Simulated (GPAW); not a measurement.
# Near-edge structure at the V K edge of V2Cd2O7 (C2/m), part 2 of 3

What does one-electron theory with a core hole give for the V K edge of V2Cd2O7 (C2/m)?

GPAW 26.7.0; X-ray absorption from dipole matrix elements to empty bands, plane-wave PAW LDA+U.

So far. Step 2 (The field without a hole): The mesh shows a gap of 2.78 eV, so the hole is first treated in a charged cell, without the excited electron.

## Step 4: Spectrum with FCH, V atom 3

The holes are 5.0 Å apart. In GPAW the data set carries the hole's charge, so charge=0 means a charged cell and charge=-1 a neutral one. The excited electron is left out and a uniform background balances the charge. After the field has converged, empty bands are computed with the density fixed and the dipole matrix elements are summed.

The absorber has 3 O at 1.71 Å and 1 O at 1.76 Å (tetrahedral, site symmetry m).

The input, xas.py:

```python
import numpy as np
from ase import Atoms
from ase.parallel import parprint, paropen
from gpaw import GPAW, PW, FermiDirac, Mixer, MixerDif, setup_paths
from gpaw.test import gen
setup_paths.insert(0, '.')
gen('V', name='fch1s', xcname='LDA', corehole=(1, 0, 1), write_xml=True)
from gpaw.mpi import world
world.barrier()

atoms = Atoms('Cd2V2O7',
    cell=[[-1.13413649, 0, 4.87652725],
     [3.53157859, -4.53231285, 0],
     [3.53157859, 4.53231285, 0]],
    scaled_positions=[[0.5, 0.69416659, 0.30583341],
     [0.5, 0.30583341, 0.69416659],
     [0.09180961, 0.77302733, 0.77302733],
     [0.90819039, 0.22697267, 0.22697267],
     [0.2119937, 0.3959921, 0.3959921],
     [0.7880063, 0.6040079, 0.6040079],
     [0, 0, 0],
     [0.28002789, 0.60672567, 0.91790181],
     [0.71997211, 0.08209819, 0.39327433],
     [0.71997211, 0.39327433, 0.08209819],
     [0.28002789, 0.91790181, 0.60672567]],
    magmoms=[0.0, 0.0, 2.0, -2.0, 0.0, 0.0, 0.0, 0.0, 0.0, 0.0, 0.0],
    pbc=True)
atoms.calc = calc = GPAW(legacy_gpaw=True, mode=PW(500, force_complex_dtype=True), xc='LDA', setups={'V': ':d,3.3', 2: 'fch1s:d,3.3'},
    kpts={'size': (3, 3, 3), 'gamma': True}, occupations=FermiDirac(0.02),
    charge=0, mixer=MixerDif(0.05, 8, 50), maxiter=150,
    convergence={'density': 0.0001, 'eigenstates': 1e-6}, txt='scf.txt')
energy = atoms.get_potential_energy() + calc.get_reference_energy()
ef = calc.get_fermi_level()
out = dict(energy=energy, fermi=ef, forces=atoms.get_forces().tolist(), magmoms=atoms.get_magnetic_moments().tolist())
parprint(f'all-electron energy {energy:.4f} eV, Fermi level {ef:.4f} eV')
ev = np.array([[calc.get_eigenvalues(k, s) for k in range(len(calc.get_ibz_k_points()))] for s in range(calc.get_number_of_spins())])
out['homo'], out['lumo'], out['counts'] = ev[ev < ef].max(), ev[ev > ef].min(), sorted(set((ev < ef).sum((0, 2)).tolist()))
out['filled'] = (ev[:, 0] < ef).sum(1).tolist()

from ase.units import Ha
from gpaw.xas import dipole_matrix_elements
nb = int(calc.get_number_of_electrons() / 2) + 106
top, nb = nb, nb + 8 + nb // 12
nscf = calc.fixed_density(kpts={'size': (3, 3, 3), 'gamma': True}, nbands=nb,
    convergence={'bands': top, 'eigenstates': 5e-3}, maxiter=60, txt='nscf.txt')
cell = atoms.cell.array
ops = [cell.T @ U.T @ np.linalg.inv(cell.T) for U in nscf.wfs.kd.symmetry.op_scc]
filled = [46, 46]  # bands filled in the ground state, by spin
E = np.arange(-6, 34, 0.1)
fwhm = np.interp(E, [4, 25], [1.01, 3.5])
Y, X, zero, highest = 0, 0, 1e9, 1e9
for spin in range(nscf.get_number_of_spins()):
    wfs = nscf.wfs
    mine = wfs.bd.get_slice()  # this rank's bands
    A = dipole_matrix_elements(wfs.setups[2])
    eps = np.zeros((wfs.kd.nibzkpts, nb))
    d = np.zeros((3, A.shape[1], wfs.kd.nibzkpts, nb), complex)
    for kpt in wfs.kpt_u:
        if kpt.s == spin and 2 in kpt.P_ani:
            eps[kpt.k, mine] = kpt.eps_n * Ha
            d[:, :, kpt.k, mine] = (kpt.weight * wfs.nspins / 2) ** 0.5 * np.inner(A, kpt.P_ani[2])
    world.sum(eps)
    world.sum(d)
    T = np.einsum('amkn,bmkn->abkn', d, d.conj()).real
    T = sum(np.einsum('ai,ijkn,bj->abkn', R, T, R) for R in ops) / len(ops)
    empty = np.ones_like(eps, bool) & (np.arange(nb) >= filled[spin])
    zero, highest = min(zero, eps[empty].min()), min(highest, eps[:, top - 1].min())
    lines = [(eps, T, empty)] if spin == 0 else lines + [(eps, T, empty)]
for eps, T, empty in lines:
    f = np.einsum('aakn->akn', T).reshape(3, -1)
    x = eps.ravel() - zero
    w = np.interp(x, E, fwhm) / 2.35482
    g = np.exp(-0.5 * ((E[:, None] - x) / w) ** 2) / (w * (2 * np.pi) ** 0.5)
    Y = Y + (f * empty.ravel()) @ g.T
    X = X + (f * ~empty.ravel()) @ g.T
out.update(E=E.round(2).tolist(), xas=Y.tolist(), xes=X.tolist(), zero=zero, valid=highest - zero, nk=len(eps), nb=nb)
for i in range(0, len(E), 10):
    parprint(f'{E[i]:7.2f}', *(f'{v:10.3e}' for v in Y[:, i]))
import json
with paropen('out.json', 'w') as f:
    json.dump(out, f)
```

The run is started by

```bash
> OMP_NUM_THREADS=1 mpirun -n 4 gpaw python xas.py
```

Numbers of over 12 decimals in the logs are rounded to 6 here.

Output:

```text
Input parameters:
  convergence: {density: 0.0001,
                eigenstates: 1e-06}
  kpts: {gamma: True,
         size: (3, 3, 3)}
  maxiter: 150
  mixer: {backend: pulay,
          beta: 0.05,
          method: difference,
          nmaxold: 8,
          weight: 50}
  mode: {ecut: 500.0,
         force_complex_dtype: True,
         name: pw}
  occupations: {fixmagmom: False,
                name: fermi-dirac,
                width: 0.02}
  setups: {2: fch1s:d,3.3,
           V: :d,3.3}

Initialize ...

[... PAW data sets ...]

Reference energy: -364319.150375  # eV

Spin-polarized calculation.
Initial magnetic moment: 0.000000

[... convergence settings ...]
Symmetries present (total): 2
  [... symmetry matrices ...]

27 k-points: 3 x 3 x 3 Monkhorst-Pack grid
10 k-points in the irreducible part of the Brillouin zone
       k-points in crystal coordinates                weights
   0:     0.00000000    0.00000000    0.00000000          1/27
   1:     0.00000000    0.33333333   -0.33333333          2/27
   2:     0.00000000    0.33333333    0.00000000          4/27
   3:     0.00000000    0.33333333    0.33333333          2/27
   4:     0.33333333   -0.33333333   -0.33333333          2/27
   5:     0.33333333    0.00000000   -0.33333333          4/27
   6:     0.33333333    0.00000000    0.00000000          2/27
   7:     0.33333333    0.33333333   -0.33333333          4/27
   8:     0.33333333    0.33333333    0.00000000          4/27
   9:     0.33333333    0.33333333    0.33333333          2/27

Wave functions: Plane wave expansion
  Cutoff energy: 500.000 eV
  Number of coefficients (min, max): 3941, 3987
  Pulay-stress correction: 0.000000 eV/Ang^3 (de/decut=0.000000)
  Using FFTW library
  Wavefunction extrapolation:
    Improved wavefunction reuse through dual PAW basis

Occupation numbers: Fermi-Dirac:
  width: 0.0200  # eV

Eigensolver
   Davidson(niter=2)

Densities:
  Coarse grid: 27*30*30 grid
  Fine grid: 54*60*60 grid
  Total Charge: 1.000000

Density mixing:
  Method: difference
  Backend: pulay
  Linear mixing parameter: 0.05
  old densities: 8
  Width of damping distribution: 1.1
  Damping of long wavelength oscillations: 50

[... Hamiltonian set-up ...]
Number of atoms: 11
Number of atomic orbitals: 72
Number of bands in calculation: 60
Number of valence electrons: 92
Bands to converge: occupied

... initialized

Initializing position-dependent things.

Density initialized from atomic densities
Creating initial wave functions:
  60 bands from LCAO basis set

          VO
                 Od
          O
               Cd     O
               O    O
        O             V

Atomic positions and initial magnetic moments

Positions:
   0 Cd     2.964510   -1.760047    2.438264    ( 0.0000,  0.0000,  0.0000)
   1 Cd     2.964510    1.760047    2.438264    ( 0.0000,  0.0000,  0.0000)
   2 V      5.355889   -0.000000    0.447712    ( 0.0000,  0.0000,  2.0000)
   3 V      0.573132   -0.000000    4.428815    ( 0.0000,  0.0000, -2.0000)
   4 O      2.556525    0.000000    1.033793    ( 0.0000,  0.0000,  0.0000)
   5 O      3.372496    0.000000    3.842734    ( 0.0000,  0.0000,  0.0000)
   6 O      0.000000    0.000000    0.000000    ( 0.0000,  0.0000,  0.0000)
   7 O      5.066752    1.410348    1.365564    ( 0.0000,  0.0000,  0.0000)
   8 O      0.862269    1.410348    3.510964    ( 0.0000,  0.0000,  0.0000)
   9 O      0.862269   -1.410348    3.510964    ( 0.0000,  0.0000,  0.0000)
  10 O      5.066752   -1.410348    1.365564    ( 0.0000,  0.0000,  0.0000)

Unit cell:
           periodic     x           y           z      points  spacing
  1. axis:    yes   -1.134136    0.000000    4.876527    27     0.1806
  2. axis:    yes    3.531579   -4.532313    0.000000    30     0.1827
  3. axis:    yes    3.531579    4.532313    0.000000    30     0.1827

  Lengths:   5.006674   5.745773   5.745773
[...]
Converged after 20 iterations.

Dipole moment: (0.060965, 0.000000, 0.096761) |e|*Ang

Total magnetic moment: (0.000000, 0.000000, 0.000000)
Local magnetic moments:
   0 Cd ( 0.000000,  0.000000,  0.000670)
   1 Cd ( 0.000000,  0.000000,  0.000670)
   2 V  ( 0.000000,  0.000000, -0.031510)
   3 V  ( 0.000000,  0.000000,  0.000081)
   4 O  ( 0.000000,  0.000000,  0.000993)
   5 O  ( 0.000000,  0.000000,  0.004922)
   6 O  ( 0.000000,  0.000000,  0.003283)
   7 O  ( 0.000000,  0.000000,  0.004952)
   8 O  ( 0.000000,  0.000000,  0.000803)
   9 O  ( 0.000000,  0.000000,  0.000803)
  10 O  ( 0.000000,  0.000000,  0.004952)

Energy contributions relative to reference atoms: (reference = -364319.150375)

Kinetic:        +23.159325
Potential:      -50.794626
External:        +0.000000
XC:             -85.741801
Entropy (-ST):   -0.000000
Local:           -0.339668
SIC:             +0.000000
--------------------------
Free energy:   -113.716771
Extrapolated:  -113.716771

Spin contamination: 1.175760 electrons
Showing only first 2 kpts
                      Up                     Down
 Kpt  Band  Eigenvalues  Occupancy  Eigenvalues  Occupancy
  0    44      1.36594    1.00000      1.36525    1.00000
  0    45      1.53581    1.00000      1.53985    1.00000
  0    46      3.43359    0.00000      3.39090    0.00000
  0    47      3.47937    0.00000      3.43629    0.00000

  1    44      1.44866    1.00000      1.45107    1.00000
  1    45      1.61429    1.00000      1.61797    1.00000
  1    46      3.25019    0.00000      3.20750    0.00000
  1    47      3.40228    0.00000      3.35510    0.00000

Fermi level: 2.30362

Gap: 1.457 eV
Transition (v -> c):
  (s=1, k=4, n=45, [0.33, -0.33, -0.33]) -> (s=1, k=1, n=46, [0.00, 0.33, -0.33])
Direct/indirect transitions are different
Direct gap: 1.499 eV
Transition at: (s=1, k=4, n=45, [0.33, -0.33, -0.33])

Forces in eV/Ang:
  0 Cd   -0.10015    0.04813    0.11944
  1 Cd   -0.10015   -0.04813    0.11944
  2 V     0.24028    0.00000   -0.03302
  3 V     0.60737    0.00000   -0.44483
  4 O     0.08125    0.00000    0.06174
  5 O     1.31732    0.00000    2.31129
  6 O    -2.75621    0.00000    0.76417
  7 O     0.44956   -2.28586   -1.45983
  8 O    -0.09692   -0.16646    0.01264
  9 O    -0.09692    0.16646    0.01264
 10 O     0.44956    2.28586   -1.45983
Scalar-relativistic atomic LDA calculation for V (Vanadium, Z=23)
Core hole in 1s state (1s occupation: 1.0)
600 radial gridpoints.
|------------------------------------------------|
|------------------------------------------------|
[... the atom generator's iteration count ...]

Energy contributions:
-------------------------
Kinetic:     +750.608739
XC:           -36.844539
Potential:  -1459.196966
-------------------------
Total:       -745.432766

state      eigenvalue         ekin         rmax
-----------------------------------------------
1s^1.0 :  -206.473911   263.557363        0.043
2s^2.0 :   -24.503819    48.632019        0.249
2p^6.0 :   -21.271079    48.400814        0.199
3s^2.0 :    -3.276604    10.610277        0.785
3p^6.0 :    -2.317330     9.448682        0.792
3d^3.0 :    -0.719610     6.168524        0.788
4s^2.0 :    -0.480533     1.482120        2.397
4p^0.0 :    -0.308007     1.047701        2.838
-----------------------------------------------
(units: Bohr and Hartree)

Generating PAW setup
Kinetic energy of the core from tauc = 654.938161
Cutoffs:
rc(s)=2.370
rc(p)=2.420
rc(d)=2.210
rc(vbar)=2.310
rc(comp)=2.240
rc(nct)=2.420

Kinetic energy of the core states: 651.226283
Charge: 1.0
Core electrons: 9.0
Valence electrons: 13.0
Pseudo-core charge: 0.000000
Shape function alpha=1.993
Pseudo-electron charge 3.988758
state    eigenvalue         norm
--------------------------------
3s(2) :    -3.276604     0.174624
4s(2) :    -0.480533     1.042241
3p(6) :    -2.317330     0.114792
4p(0) :    -0.308007     0.997174
3d(3) :    -0.719610     0.288758
*d    :     0.280390
--------------------------------

Diagonalizing with gridspacing h=0.050

state   all-electron     PAW
-------------------------------
3s:      -3.276604    -3.276952
3p:      -2.317330    -2.318136
3d:      -0.719610    -0.720213
*f:                   -0.024991
-------------------------------
all-electron energy -364432.8671 eV, Fermi level 2.3036 eV
  -6.00  2.022e-51  3.936e-51  2.129e-51
  -5.00  2.140e-38  4.446e-38  2.248e-38
  -4.00  1.019e-27  2.251e-27  1.071e-27
  -3.00  2.226e-19  5.157e-19  2.377e-19
  -2.00  2.319e-13  5.438e-13  2.672e-13
  -1.00  1.245e-09  2.723e-09  1.866e-09
  -0.00  7.226e-08  7.288e-08  1.051e-07
[...]
31.00  9.939e-07  7.530e-07  9.623e-07
  32.00  8.749e-07  7.391e-07  9.897e-07
  33.00  8.000e-07  8.051e-07  1.010e-06
```

Run time: 76 s. Hardware: 4 MPI ranks of Intel Xeon Platinum 8488C (Sapphire Rapids), shared host; peak memory 0.39 GiB; 5.1 min of CPU time.

The V K spectrum, V atom 3, full core hole (charged cell) (energy from the lowest empty level; intensity scaled to a mean of 1 over the first 20 eV; polarised curves are means over the symmetry-equivalent atoms):

```tsv
E (eV)	isotropic	ε ∥ x	ε ∥ y	ε ∥ z
-2.0	0.00	0.00	0.00	0.00
-1.0	0.00	0.00	0.01	0.00
0.0	0.17	0.15	0.15	0.22
1.0	1.74	1.88	1.66	1.69
2.0	1.89	0.53	2.80	2.34
3.0	0.48	0.51	0.50	0.44
4.0	0.78	1.68	0.32	0.33
5.0	0.20	0.19	0.28	0.14
6.0	0.08	0.07	0.07	0.11
7.0	0.12	0.14	0.08	0.15
8.0	0.21	0.20	0.17	0.25
9.0	0.23	0.21	0.26	0.23
10.0	0.30	0.40	0.27	0.24
11.0	0.55	0.77	0.49	0.40
12.0	1.00	1.42	0.91	0.66
13.0	1.37	2.01	1.27	0.82
14.0	1.65	2.33	1.39	1.22
15.0	1.81	2.39	1.32	1.72
16.0	1.63	1.86	1.28	1.75
17.0	1.45	1.35	1.25	1.75
18.0	1.54	1.31	1.35	1.97
19.0	1.78	1.46	1.73	2.15
20.0	1.98	1.57	2.26	2.10
21.0	2.08	1.68	2.68	1.88
22.0	2.09	1.79	2.76	1.71
23.0	2.03	1.88	2.49	1.71
24.0	1.96	2.02	2.07	1.79
25.0	1.93	2.22	1.72	1.85
26.0	1.94	2.40	1.52	1.89
27.0	1.95	2.47	1.49	1.89
28.0	1.97	2.45	1.59	1.88
29.0	1.98	2.38	1.68	1.89
30.0	1.95	2.26	1.65	1.93
31.0	1.86	2.05	1.55	1.98
32.0	1.79	1.80	1.52	2.04
```

Main maxima below 30 eV (height): 1.5 eV (3.02), 3.7 eV (0.89), 15.0 eV (1.81), 21.6 eV (2.09) and 28.8 eV (1.98). A K edge sees empty p states, which here mix into the lowest empty bands, so that weight starts at the zero.

The hole costs E(hole) − E(ground) = 5444.98 eV, and the lowest empty level of the hole cell on the spectrum's mesh lies at 3.21 eV, which puts the zero at 5448.18 eV. The tabulated edge of the element is 5465 eV. The functional and the charged cell's background leave an error in such absolute values: in the free atom LDA prices this hole 14.0 eV below PBE (computed apart), and PBE is itself good to a few eV.

## Step 5: Spectrum with XCH, V atom 3

The holes are 5.0 Å apart. In GPAW the data set carries the hole's charge, so charge=0 means a charged cell and charge=-1 a neutral one. The excited electron is kept in the cell, where it fills the lowest empty states and screens the hole. After the field has converged, empty bands are computed with the density fixed and the dipole matrix elements are summed.

Changed against the first core-hole run: core hole to XCH, with the smearing that suits a partly filled band.

xas.py, as its differences from that of step 4:

```diff
@@ -28,4 +28,4 @@
 atoms.calc = calc = GPAW(legacy_gpaw=True, mode=PW(500, force_complex_dtype=True), xc='LDA', setups={'V': ':d,3.3', 2: 'fch1s:d,3.3'},
-    kpts={'size': (3, 3, 3), 'gamma': True}, occupations=FermiDirac(0.02),
-    charge=0, mixer=MixerDif(0.05, 8, 50), maxiter=150,
+    kpts={'size': (3, 3, 3), 'gamma': True}, occupations=FermiDirac(0.04),
+    charge=-1, mixer=MixerDif(0.05, 8, 50), maxiter=150,
     convergence={'density': 0.0001, 'eigenstates': 1e-6}, txt='scf.txt')
```

Output:

```text
Input parameters:
  charge: -1
  convergence: {density: 0.0001,
                eigenstates: 1e-06}
  kpts: {gamma: True,
         size: (3, 3, 3)}
  maxiter: 150
  mixer: {backend: pulay,
          beta: 0.05,
          method: difference,
          nmaxold: 8,
          weight: 50}
  mode: {ecut: 500.0,
         force_complex_dtype: True,
         name: pw}
  occupations: {fixmagmom: False,
[...]
3s:      -3.276604    -3.276952
3p:      -2.317330    -2.318136
3d:      -0.719610    -0.720213
*f:                   -0.024991
-------------------------------
all-electron energy -364429.7403 eV, Fermi level 3.3937 eV
  -6.00  7.763e-52  9.480e-54  1.720e-51
  -5.00  7.691e-39  9.474e-41  1.689e-38
  -4.00  3.397e-28  4.439e-30  7.355e-28
  -3.00  6.850e-20  1.097e-21  1.453e-19
[...]
32.00  9.603e-07  7.330e-07  9.591e-07
  33.00  8.518e-07  7.504e-07  9.814e-07
[key lines of the parts left out:]
Converged after 21 iterations.
Dipole moment: (-0.122977, 0.000000, 0.125223) |e|*Ang
Free energy:   -110.590109
Fermi level: 3.39373
```

Wall time 78 s (4 MPI ranks); peak memory 0.39 GiB.

```tsv
E (eV)	first run	this run
-2.0	0.00	0.00
-1.0	0.00	0.00
0.0	0.17	0.06
1.0	1.74	0.08
2.0	1.89	0.94
3.0	0.48	2.18
4.0	0.78	1.71
5.0	0.20	0.99
6.0	0.08	0.22
7.0	0.12	0.12
8.0	0.21	0.18
9.0	0.23	0.23
10.0	0.30	0.24
11.0	0.55	0.36
12.0	1.00	0.63
13.0	1.37	1.03
14.0	1.65	1.40
15.0	1.81	1.76
16.0	1.63	1.85
17.0	1.45	1.63
18.0	1.54	1.57
19.0	1.78	1.79
20.0	1.98	2.07
21.0	2.08	2.25
22.0	2.09	2.32
23.0	2.03	2.28
24.0	1.96	2.19
25.0	1.93	2.14
26.0	1.94	2.14
27.0	1.95	2.17
28.0	1.97	2.20
29.0	1.98	2.22
30.0	1.95	2.20
31.0	1.86	2.13
32.0	1.79	2.02
```

Against the first run the r.m.s. difference is 40 %. A shift of +1.4 eV leaves 20 %. Another feature, at 22.1 eV (2.32), becomes the highest below 24 eV; the one at 1.5 eV (3.02) is now at 2.9 eV (2.20).

The photon energy of the zero moves by -0.08 eV.

(Part 2 of 3 ends here.)

[Banner, clock and machine lines of the logs are left out without a mark of their own.]

[Logs are printed without paths, hosts, clocks, repeated set-up lines and the standing remarks that a program may print on its own settings, such as how far it seeks lower states.]

[Hosts, paths, dates, database ids (printed as entryN), source tags and the programs' standing remarks are cut or masked in the printed files.]

[Lists of maxima count a maximum above −3 eV only where it reaches 4 % of the highest in the window and stands out from its surroundings by 2 % of it (1.5 % where it reaches 55 %); shoulders and weaker maxima are passed over, and of the rest the first, up to two pre-edge ones and the few strongest are named.]
